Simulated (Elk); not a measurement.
## K2Se (Fm-3m): optical spectra by all-electron TDDFT kernels and BSE

Can a cheap TDDFT kernel stand in for the Bethe-Salpeter equation in K2Se (Fm-3m)?

Method: LDA with a scissors shift, linear response and BSE, all-electron APW+lo, in Elk 11.2.3 (patched build).

### Step 1. The starting structure

The structure is cubic, space group Fm-3m (No. 225). The conventional cell has a = 7.676 Å, b = 7.676 Å, c = 7.676 Å, α = 90.00°, β = 90.00°, γ = 90.00°. K has 4 Se at 3.32 Å nearest. Nearest to Se lie 8 K at 3.32 Å. Farther neighbours and most contacts between anions are not listed.

The cell and positions come from the Crystallography Open Database and are kept as given unless a step says otherwise.

### Step 2. Ground state

The input, elk.in:

```
tasks
  0

xctype
  3

rgkmax
  8.5

gmaxvr
  18.0

lmaxapw
  10

lmaxo
  8

nxlo
  2

lorbcnd
  .true.

autolinengy
  .true.

tshift
  .false.

ngridk
  6 6 6

swidth
  0.0005

maxscl
  80

sppath
  './'

avec
  0.0000000000 7.2527688663 7.2527688663
  7.2527688663 0.0000000000 7.2527688663
  7.2527688663 7.2527688663 0.0000000000

atoms
  2
  'K.in'
  2
  0.2500000000 0.2500000000 0.2500000000
  0.7500000000 0.7500000000 0.7500000000
  'Se.in'
  1
  0.0000000000 0.0000000000 0.0000000000
```

Launch:

```console
$ OMP_NUM_THREADS=4 elk > log
```

Numbers of over 12 decimals in the logs are rounded to 6 here.

Log:

```text
┌─────────────────────────┐
│ Elk code version 11.2.3 │
└─────────────────────────┘

All units are atomic (Hartree, Bohr, etc.)

┌─────────────────────────────────────────────────┐
│ Ground-state run starting from atomic densities │
└─────────────────────────────────────────────────┘

Lattice vectors :
   0.000000000       7.252768866       7.252768866
   7.252768866       0.000000000       7.252768866
   7.252768866       7.252768866       0.000000000

Reciprocal lattice vectors :
 -0.4331576963      0.4331576963      0.4331576963
  0.4331576963     -0.4331576963      0.4331576963
  0.4331576963      0.4331576963     -0.4331576963

Unit cell volume      :    763.0298147
Brillouin zone volume :   0.3250858730

Muffin-tin inner radius fraction :   0.1000000000E-01

Nuclei treated as point charges

Species : 1 (K)
 parameters loaded from : K.in
 name : potassium
 nuclear charge    :   -19.00000000
 electronic charge :    19.00000000
 atomic mass :    71271.84090
 muffin-tin radius :    2.400000000
 number of radial points in muffin-tin :    497
 inner part over the whole radius :   0.9891652203E-02
 number on inner part of muffin-tin    :    349
 approximate nuclear radius :   0.6514746337E-04
 number of mesh points to nuclear radius :    160
 atomic positions (lattice), magnetic fields (Cartesian) :
  1 :   0.25000000  0.25000000  0.25000000    0.00000000  0.00000000  0.00000000
  2 :  -0.25000000 -0.25000000 -0.25000000    0.00000000  0.00000000  0.00000000

Species : 2 (Se)
 parameters loaded from : Se.in
 name : selenium
 nuclear charge    :   -34.00000000
 electronic charge :    34.00000000
 atomic mass :    143935.2749
 muffin-tin radius :    2.400000000
 number of radial points in muffin-tin :    497
 inner part over the whole radius :   0.9976188588E-02
 number on inner part of muffin-tin    :    352
 approximate nuclear radius :   0.7785908700E-04
 number of mesh points to nuclear radius :    172
 atomic positions (lattice), magnetic fields (Cartesian) :
  1 :   0.00000000  0.00000000  0.00000000    0.00000000  0.00000000  0.00000000

Total number of atoms per unit cell :    3
Total muffin-tin volume :    173.7175074
 ratio of muffin-tin to unit cell volume :   0.2276680465

Spin treatment :
 spin-unpolarised

Number of Bravais lattice symmetries :   48
Number of crystal symmetries         :   48
Crystal has inversion symmetry
Real symmetric eigensolver will be used

k-point grid :      6     6     6
k-point offset :    0.000000000       0.000000000       0.000000000
k-point set is reduced with full crystal symmetry group
Total number of k-points :       16

Muffin-tin radius times maximum |G+k| :    8.500000000
 using average radius
Maximum |G+k| for APW functions       :    3.541666667
Maximum (1/2)|G+k|²                   :    6.271701389
Maximum |G| for potential and density :    18.00000000
[...]
electron kinetic            :      3693.4500962761
 core electron kinetic       :      3413.1163494381
 Coulomb                     :     -7173.5160161380
 Coulomb potential           :     -5594.6773196945
 nuclear-nuclear             :     -395.34420839913
 electron-nuclear            :     -7967.5351209335
 Hartree                     :      1189.3633131946
 Madelung                    :     -4376.1773562908
 xc potential                :     -208.34758003452
 exchange                    :     -142.69487569335
 correlation                 :     -6.109248
 electron entropic           :    -0.12085137363984E-11
 total energy                :     -3628.8700435120

Difference between fixed linearisation and Fermi energies (dlefe) :  -0.2565942563

Density of states at Fermi energy :   0.2000404938E-06
 (states/Hartree/unit cell)

Estimated indirect band gap :   0.1187245865
 from k-point 13 to k-point 1
Estimated direct band gap   :   0.1233109159
 at k-point 1

Charges :
 core                        :    38.00000000
 valence                     :    34.00000000
 interstitial                :    3.981688686
 muffin-tins (core leakage)
  species : 1 (K)
   atom 1                    :    17.53691081     ( -0.3352420444E-05)
   atom 2                    :    17.53691081     ( -0.3352420444E-05)
  species : 2 (Se)
   atom 1                    :    32.94448969     (  0.5342700865E-04)
 total in muffin-tins        :    68.01831131
 total calculated charge     :    71.99996483
 total charge                :    72.00000000
 error                       :   0.3517361900E-04

[... loops left out ...]

┌──────────────────┐
│ Loop number : 15 │
└──────────────────┘

Energies :
 Fermi                       :     0.34789974917727E-01
 sum of occupied eigenvalues :     -2102.6121754024
 electron kinetic            :      3692.7567107787
 core electron kinetic       :      3413.2761835935
 Coulomb                     :     -7172.5299020809
 Coulomb potential           :     -5598.5918313192
 nuclear-nuclear             :     -395.34420839913
 electron-nuclear            :     -7961.6742507023
 Hartree                     :      1184.4885570205
 Madelung                    :     -4373.2339864213
 xc potential                :     -196.77705486192
 exchange                    :     -142.54591081052
 correlation                 :     -6.100279
 electron entropic           :    -0.12110146812983E-11
 total energy                :     -3628.4193810534

Difference between fixed linearisation and Fermi energies (dlefe) :  -0.1095809929

Density of states at Fermi energy :   0.2000157500E-06
 (states/Hartree/unit cell)

Estimated indirect band gap :   0.6965742400E-01
 from k-point 13 to k-point 1
Estimated direct band gap   :   0.7487203687E-01
 at k-point 1

Charges :
 core                        :    38.00000000
 valence                     :    34.00000000
 interstitial                :    4.340863865
 muffin-tins (core leakage)
  species : 1 (K)
   atom 1                    :    17.58854142     ( -0.3353630731E-05)
   atom 2                    :    17.58854142     ( -0.3353630731E-05)
  species : 2 (Se)
   atom 1                    :    32.48205330     (  0.5316122265E-04)
 total in muffin-tins        :    67.65913614
 total calculated charge     :    71.99996324
 total charge                :    72.00000000
 error                       :   0.3675666005E-04

┌──────────────────────────────┐
│ Self-consistent loop stopped │
└──────────────────────────────┘

Wrote STATE.OUT
```

It took 25 s on 4 threads of Arm Neoverse V1, shared host; peak memory 0.34 GiB; 81 s of CPU time.

Gap 1.90 eV, least direct gap 2.04 eV on this mesh.

### Step 3. TB09 potential

The TB09 potential is fitted to give wider gaps than a GGA at the cost of a density functional; the difference of the two least direct gaps sets the scissors shift.

elk.in, as its differences from that of step 2:

```diff
@@ -4,3 +4,3 @@
 xctype
-  3
+  100 208 12
 
@@ -18,9 +18,3 @@
 
-nxlo
-  2
-
 lorbcnd
-  .true.
-
-autolinengy
   .true.
@@ -37,3 +31,12 @@
 maxscl
-  80
+  35
+
+mixtype
+  3
+
+epspot
+  1.e-5
+
+epsengy
+  1.0
```

Launch:

```console
$ OMP_NUM_THREADS=4 elk > log
```

Log:

```text
┌─────────────────────────┐
│ Elk code version 11.2.3 │
└─────────────────────────┘

All units are atomic (Hartree, Bohr, etc.)

┌─────────────────────────────────────────────────┐
│ Ground-state run starting from atomic densities │
└─────────────────────────────────────────────────┘

Lattice vectors :
   0.000000000       7.252768866       7.252768866
   7.252768866       0.000000000       7.252768866
   7.252768866       7.252768866       0.000000000

Reciprocal lattice vectors :
 -0.4331576963      0.4331576963      0.4331576963
[...]
muffin-tins (core leakage)
  species : 1 (K)
   atom 1                    :    17.66458178     ( -0.1116376662E-06)
   atom 2                    :    17.66458178     ( -0.1116376662E-06)
  species : 2 (Se)
   atom 1                    :    32.62924412     (  0.5272151423E-04)
 total in muffin-tins        :    67.95840768
 total calculated charge     :    71.99995789
 total charge                :    72.00000000
 error                       :   0.4210696727E-04

Tran-Blaha '09 constant c :    1.320075671

┌──────────────────────────────┐
│ Self-consistent loop stopped │
└──────────────────────────────┘

Wrote STATE.OUT
[key lines of the parts left out:]
total energy                :     -3479.1257856860
```

Wall time 93 s (4 threads); peak memory 0.37 GiB.

Gap 4.35 eV, least direct gap 4.46 eV on this mesh. The potential's own target was not met, but the gap had settled. The shift taken is 2.422 eV.

### Step 4. Shifted mesh for spectra

Spectra converge faster on a mesh shifted off the symmetry points, so the states are solved again there.

elk.in, as its differences from that of step 3:

```diff
@@ -4,3 +4,3 @@
 xctype
-  100 208 12
+  3
 
@@ -18,3 +18,9 @@
 
+nxlo
+  2
+
 lorbcnd
+  .true.
+
+autolinengy
   .true.
@@ -25,3 +31,3 @@
 ngridk
-  6 6 6
+  2 2 2
 
@@ -31,12 +37,9 @@
 maxscl
-  35
+  80
 
-mixtype
-  3
+vkloff
+  0.05 0.15 0.25
 
-epspot
-  1.e-5
-
-epsengy
-  1.0
+nempty
+  10
```

Launch:

```console
$ OMP_NUM_THREADS=4 elk > log
```

Log:

```text
┌─────────────────────────┐
│ Elk code version 11.2.3 │
└─────────────────────────┘

All units are atomic (Hartree, Bohr, etc.)

┌─────────────────────────────────────────────────┐
│ Ground-state run starting from atomic densities │
└─────────────────────────────────────────────────┘

Lattice vectors :
   0.000000000       7.252768866       7.252768866
   7.252768866       0.000000000       7.252768866
   7.252768866       7.252768866       0.000000000

Reciprocal lattice vectors :
 -0.4331576963      0.4331576963      0.4331576963
[...]
interstitial                :    4.332191203
 muffin-tins (core leakage)
  species : 1 (K)
   atom 1                    :    17.58896535     ( -0.3353634273E-05)
   atom 2                    :    17.58896535     ( -0.3353634273E-05)
  species : 2 (Se)
   atom 1                    :    32.48987809     (  0.5320215485E-04)
 total in muffin-tins        :    67.66780880
 total calculated charge     :    71.99996186
 total charge                :    72.00000000
 error                       :   0.3814432992E-04

┌──────────────────────────────┐
│ Self-consistent loop stopped │
└──────────────────────────────┘

Wrote STATE.OUT
[key lines of the parts left out:]
total energy                :     -3628.4169450197
```

The job ended after 16 s (4 threads; peak memory 0.34 GiB).

Gap 2.16 eV, least direct gap 2.28 eV on this mesh.

### Step 5. Independent particles

The simplest spectrum: a sum over transitions, no local fields.

elk.in, as its differences from that of step 4:

```diff
@@ -1,3 +1,4 @@
 tasks
-  0
+  120
+  121
 
@@ -33,8 +34,2 @@
 
-swidth
-  0.0005
-
-maxscl
-  80
-
 vkloff
@@ -44,2 +39,20 @@
   10
+
+swidth
+  0.00551
+
+scissor
+  0.08900
+
+gmaxrf
+  2.5
+
+wplot
+  269 100 0
+  0.0 0.4946
+
+optcomp
+  1 1
+  2 2
+  3 3
```

Launch:

```console
$ OMP_NUM_THREADS=4 elk > log
```

Log:

```text
┌─────────────────────────────────┐
│ Elk code version 11.2.3 started │
└─────────────────────────────────┘

┌────────────────────┐
│ Current task : 120 │
└────────────────────┘

Info(genpmat): 1 of 8 k-points
Info(genpmat): 2 of 8 k-points
[... further progress lines ...]

Info(writepmat):
 momentum matrix elements written to file PMAT.OUT

┌────────────────────┐
│ Current task : 121 │
└────────────────────┘
Info(dielectric): 1 of 8 k-points
Info(dielectric): 2 of 8 k-points
[... further progress lines ...]

Info(dielectric):
 dielectric tensor written to EPSILON_ij.OUT
 optical conductivity written to SIGMA_ij.OUT
 for components
  i = 1, j = 1
  i = 2, j = 2
  i = 3, j = 3

┌──────────────────┐
│ Elk code stopped │
└──────────────────┘
```

Wall time 1.4 s (4 threads); peak memory 0.23 GiB; 3.3 s of CPU time.

ε(0) = 3.38, tallest peak 7.46 at 7.25 eV.

### Step 6. RPA with local fields

Local fields come in through the Hartree kernel.

elk.in, as its differences from that of step 5:

```diff
@@ -1,4 +1,3 @@
 tasks
-  120
-  121
+  320
 
@@ -47,3 +46,3 @@
 gmaxrf
-  2.5
+  1.5
 
@@ -57,2 +56,5 @@
   3 3
+
+fxctype
+  1
```

Launch:

```console
$ OMP_NUM_THREADS=4 elk > log
```

Log:

```text
┌─────────────────────────────────┐
│ Elk code version 11.2.3 started │
└─────────────────────────────────┘

┌────────────────────┐
│ Current task : 320 │
└────────────────────┘
Info(tddftlr): 1 of 8 k-points
Info(tddftlr): 3 of 8 k-points
[... further progress lines ...]

Info(tddftlr):
 Dielectric tensor written to EPSILON_TDDFT_ij.OUT
 Inverse written to EPSINV_TDDFT_ij.OUT
 Macroscopic part written to EPSM_TDDFT_ij.OUT
 for components
  i = 1, j = 1
  i = 2, j = 2
  i = 3, j = 3

 Faraday angle parameters Δδ and Δβ written to FARADAY.OUT
 MOKE Kerr angle written to KERR_TDDFT.OUT
 Magnetic linear dichroism (MLD) spectrum written to MLD.OUT

 Note that the q-vector is zero and therefore the head of the
 tensor is a 3 × 3 matrix and the wings are 3 × ngrf matrices

┌──────────────────┐
│ Elk code stopped │
└──────────────────┘
```

Run time: 4.5 s. Hardware: 4 threads; peak memory 0.29 GiB.

ε(0) = 2.90, tallest peak 5.48 at 4.75 eV.

### Step 7. Bootstrap kernel

The bootstrap kernel is long-ranged and tied to the screening, and can bind an exciton.

elk.in, as its differences from that of step 6:

```diff
@@ -58,3 +58,3 @@
 fxctype
-  1
+  210
```

Launch:

```console
$ OMP_NUM_THREADS=4 elk > log
```

Log:

```text
┌─────────────────────────────────┐
│ Elk code version 11.2.3 started │
└─────────────────────────────────┘

┌────────────────────┐
│ Current task : 320 │
└────────────────────┘
Info(tddftlr): 1 of 8 k-points
Info(tddftlr): 2 of 8 k-points
[... further progress lines ...]
Info(tddftlr): done 10 bootstrap iterations
 head of matrix v⁻¹⸍² f_xc v⁻¹⸍² :   0.2198849209
  multiplied by -4π gives α :   -2.763155408

Info(tddftlr):
 Dielectric tensor written to EPSILON_TDDFT_ij.OUT
 Inverse written to EPSINV_TDDFT_ij.OUT
 Macroscopic part written to EPSM_TDDFT_ij.OUT
 for components
  i = 1, j = 1
  i = 2, j = 2
  i = 3, j = 3

 Faraday angle parameters Δδ and Δβ written to FARADAY.OUT
 MOKE Kerr angle written to KERR_TDDFT.OUT
 Magnetic linear dichroism (MLD) spectrum written to MLD.OUT

 Note that the q-vector is zero and therefore the head of the
 tensor is a 3 × 3 matrix and the wings are 3 × ngrf matrices

┌──────────────────┐
│ Elk code stopped │
└──────────────────┘
```

Elapsed: 5.6 s, on 4 threads; peak memory 0.28 GiB; 17 s of CPU time.

ε(0) = 3.36, tallest peak 8.97 at 4.55 eV.

### Step 8. Adiabatic LDA kernel

A local kernel lacks the 1/q² term that binds excitons in a solid.

elk.in, as its differences from that of step 7:

```diff
@@ -58,3 +58,3 @@
 fxctype
-  210
+  3
```

Launch:

```console
$ OMP_NUM_THREADS=4 elk > log
```

Log:

```text
┌─────────────────────────────────┐
│ Elk code version 11.2.3 started │
└─────────────────────────────────┘

┌────────────────────┐
│ Current task : 320 │
└────────────────────┘
Info(tddftlr): 1 of 8 k-points
Info(tddftlr): 2 of 8 k-points
[... further progress lines ...]

Info(tddftlr):
 Dielectric tensor written to EPSILON_TDDFT_ij.OUT
 Inverse written to EPSINV_TDDFT_ij.OUT
 Macroscopic part written to EPSM_TDDFT_ij.OUT
 for components
  i = 1, j = 1
  i = 2, j = 2
  i = 3, j = 3

 Faraday angle parameters Δδ and Δβ written to FARADAY.OUT
 MOKE Kerr angle written to KERR_TDDFT.OUT
 Magnetic linear dichroism (MLD) spectrum written to MLD.OUT

 Note that the q-vector is zero and therefore the head of the
 tensor is a 3 × 3 matrix and the wings are 3 × ngrf matrices

┌──────────────────┐
│ Elk code stopped │
└──────────────────┘
```

It took 9.7 s on 4 threads; peak memory 0.29 GiB.

ε(0) = 3.06, tallest peak 6.18 at 4.70 eV.

### Step 9. Inverse dielectric matrix

The static inverse dielectric matrix screens the electron-hole attraction in the next steps.

elk.in, as its differences from that of step 8:

```diff
@@ -1,3 +1,3 @@
 tasks
-  320
+  180
 
@@ -46,3 +46,3 @@
 gmaxrf
-  1.5
+  2.5
 
@@ -56,5 +56,2 @@
   3 3
-
-fxctype
-  3
```

Launch:

```console
$ OMP_NUM_THREADS=4 elk > log
```

Log:

```text
┌─────────────────────────────────┐
│ Elk code version 11.2.3 started │
└─────────────────────────────────┘

┌────────────────────┐
│ Current task : 180 │
└────────────────────┘

Info(epsinv): 1 of 3 q-points
Info(epsinv): 2 of 3 q-points
Info(epsinv): 3 of 3 q-points

Info(writeepsinv):
 inverse RPA dielectric function, ϵ⁻¹(G,G',q,w), written to EPSINV.OUT

┌──────────────────┐
│ Elk code stopped │
└──────────────────┘
```

Elapsed: 22 s, on 4 threads; peak memory 0.28 GiB.

### Step 10. BSE

Light makes an electron and a hole together. The Bethe-Salpeter equation adds their screened attraction and their exchange, in a window of bands around the gap.

elk.in, as its differences from that of step 9:

```diff
@@ -1,3 +1,5 @@
 tasks
-  180
+  185
+  186
+  187
 
@@ -57,2 +59,8 @@
 
+nvbse
+  4
+
+ncbse
+  4
+
 sppath
```

Launch:

```console
$ OMP_NUM_THREADS=4 elk > log
```

Log:

```text
┌─────────────────────────────────┐
│ Elk code version 11.2.3 started │
└─────────────────────────────────┘

┌────────────────────┐
│ Current task : 185 │
└────────────────────┘

Info(writehmlbse): setting up BSE Hamiltonian matrix
Info(hmlxbse): 1 of 8 k-points
Info(hmlxbse): 2 of 8 k-points
[... further progress lines ...]

Info(writehmlbse): BSE Hamiltonian matrix written to HMLBSE.OUT

┌────────────────────┐
│ Current task : 186 │
└────────────────────┘
Info(writeevbse): diagonalising the BSE Hamiltonian matrix

Info(writeevbse):
 BSE eigenvectors and eigenvalues written to EVBSE.OUT
 BSE eigenvalues written to EIGVAL_BSE.OUT

┌────────────────────┐
│ Current task : 187 │
└────────────────────┘

Info(dielectric_bse):
 dielectric tensor written to EPSILON_BSE_ij.OUT
 for components
  i = 1, j = 1
  i = 2, j = 2
  i = 3, j = 3

┌──────────────────┐
│ Elk code stopped │
└──────────────────┘
```

Elapsed: 5 s, on 4 threads; peak memory 0.29 GiB.

ε(0) = 3.12, tallest peak 8.84 at 3.40 eV; lowest state 3.393 eV.

The ε₂, BSE has structure finer than the step of the table below, so its rows give means over 0.5 eV, whole bins alone (the curve runs from 0 to 13.4 eV). Peaks (eV: height): 3.40: 8.84, 4.50: 3.18, 5.70: 6.53.

Broadening 0.15 eV; scissors 2.42 eV from TB09; shifted mesh; transition window only; mean of xx, yy and zz. Limits: finite bands, cutoff and mesh; coarse k mesh; exciton not shown settled in the k mesh. Table of ε₂, BSE by photon energy; means over each step:

| photon energy (eV) | ε₂, BSE |
| --- | --- |
| 0.5 | 0.0180 |
| 1.0 | 0.0401 |
| 1.5 | 0.0737 |
| 2.0 | 0.139 |
| 2.5 | 0.321 |
| 3.0 | 1.61 |
| 3.5 | 6.01 |
| 4.0 | 1.31 |
| 4.5 | 2.29 |
| 5.0 | 3.04 |
| 5.5 | 5.24 |
| 6.0 | 4.93 |
| 6.5 | 2.93 |
| 7.0 | 1.33 |
| 7.5 | 0.822 |
| 8.0 | 0.210 |
| 8.5 | 0.140 |
| 9.0 | 0.0992 |
| 9.5 | 0.0491 |
| 10.0 | 0.0353 |
| 10.5 | 0.0273 |
| 11.0 | 0.0219 |
| 11.5 | 0.0180 |
| 12.0 | 0.0152 |
| 12.5 | 0.0134 |
| 13.0 | 0.0133 |

### Step 11. BSE, triplet (no exchange term)

elk.in, as its differences from that of step 10:

```diff
@@ -65,2 +65,5 @@
 
+hxbse
+  .false.
+
 sppath
```

Launch:

```console
$ OMP_NUM_THREADS=4 elk > log
```

Log:

```text
┌─────────────────────────────────┐
│ Elk code version 11.2.3 started │
└─────────────────────────────────┘

┌────────────────────┐
│ Current task : 185 │
└────────────────────┘

Info(writehmlbse): setting up BSE Hamiltonian matrix
Info(hmldbse): 1 of 8 k-points
Info(hmldbse): 2 of 8 k-points
[... further progress lines ...]

Info(writehmlbse): BSE Hamiltonian matrix written to HMLBSE.OUT

┌────────────────────┐
│ Current task : 186 │
└────────────────────┘
Info(writeevbse): diagonalising the BSE Hamiltonian matrix

Info(writeevbse):
 BSE eigenvectors and eigenvalues written to EVBSE.OUT
 BSE eigenvalues written to EIGVAL_BSE.OUT

┌────────────────────┐
│ Current task : 187 │
└────────────────────┘

Info(dielectric_bse):
 dielectric tensor written to EPSILON_BSE_ij.OUT
 for components
  i = 1, j = 1
  i = 2, j = 2
  i = 3, j = 3

┌──────────────────┐
│ Elk code stopped │
└──────────────────┘
```

Wall time 4.3 s (4 threads); peak memory 0.28 GiB; 14 s of CPU time.

The lowest triplet lies at 3.287 eV; without spin-orbit coupling triplets are dark, so no spectrum is read.

[end of part 1 of 2]

[Paths, hosts, dates, memory and timing lines, banners, echoed tables and standing remarks are left out of the program output.]

[Logs are printed without paths, hosts, clocks, repeated set-up lines and the standing remarks that a program may print on its own settings, such as how far it seeks lower states.]

[Runs of the session that timed out or met a known fault of the program may be left out.]

[Hosts, paths, dates, database ids (printed as entryN), source tags and the programs' standing remarks are cut or masked in the printed files.]
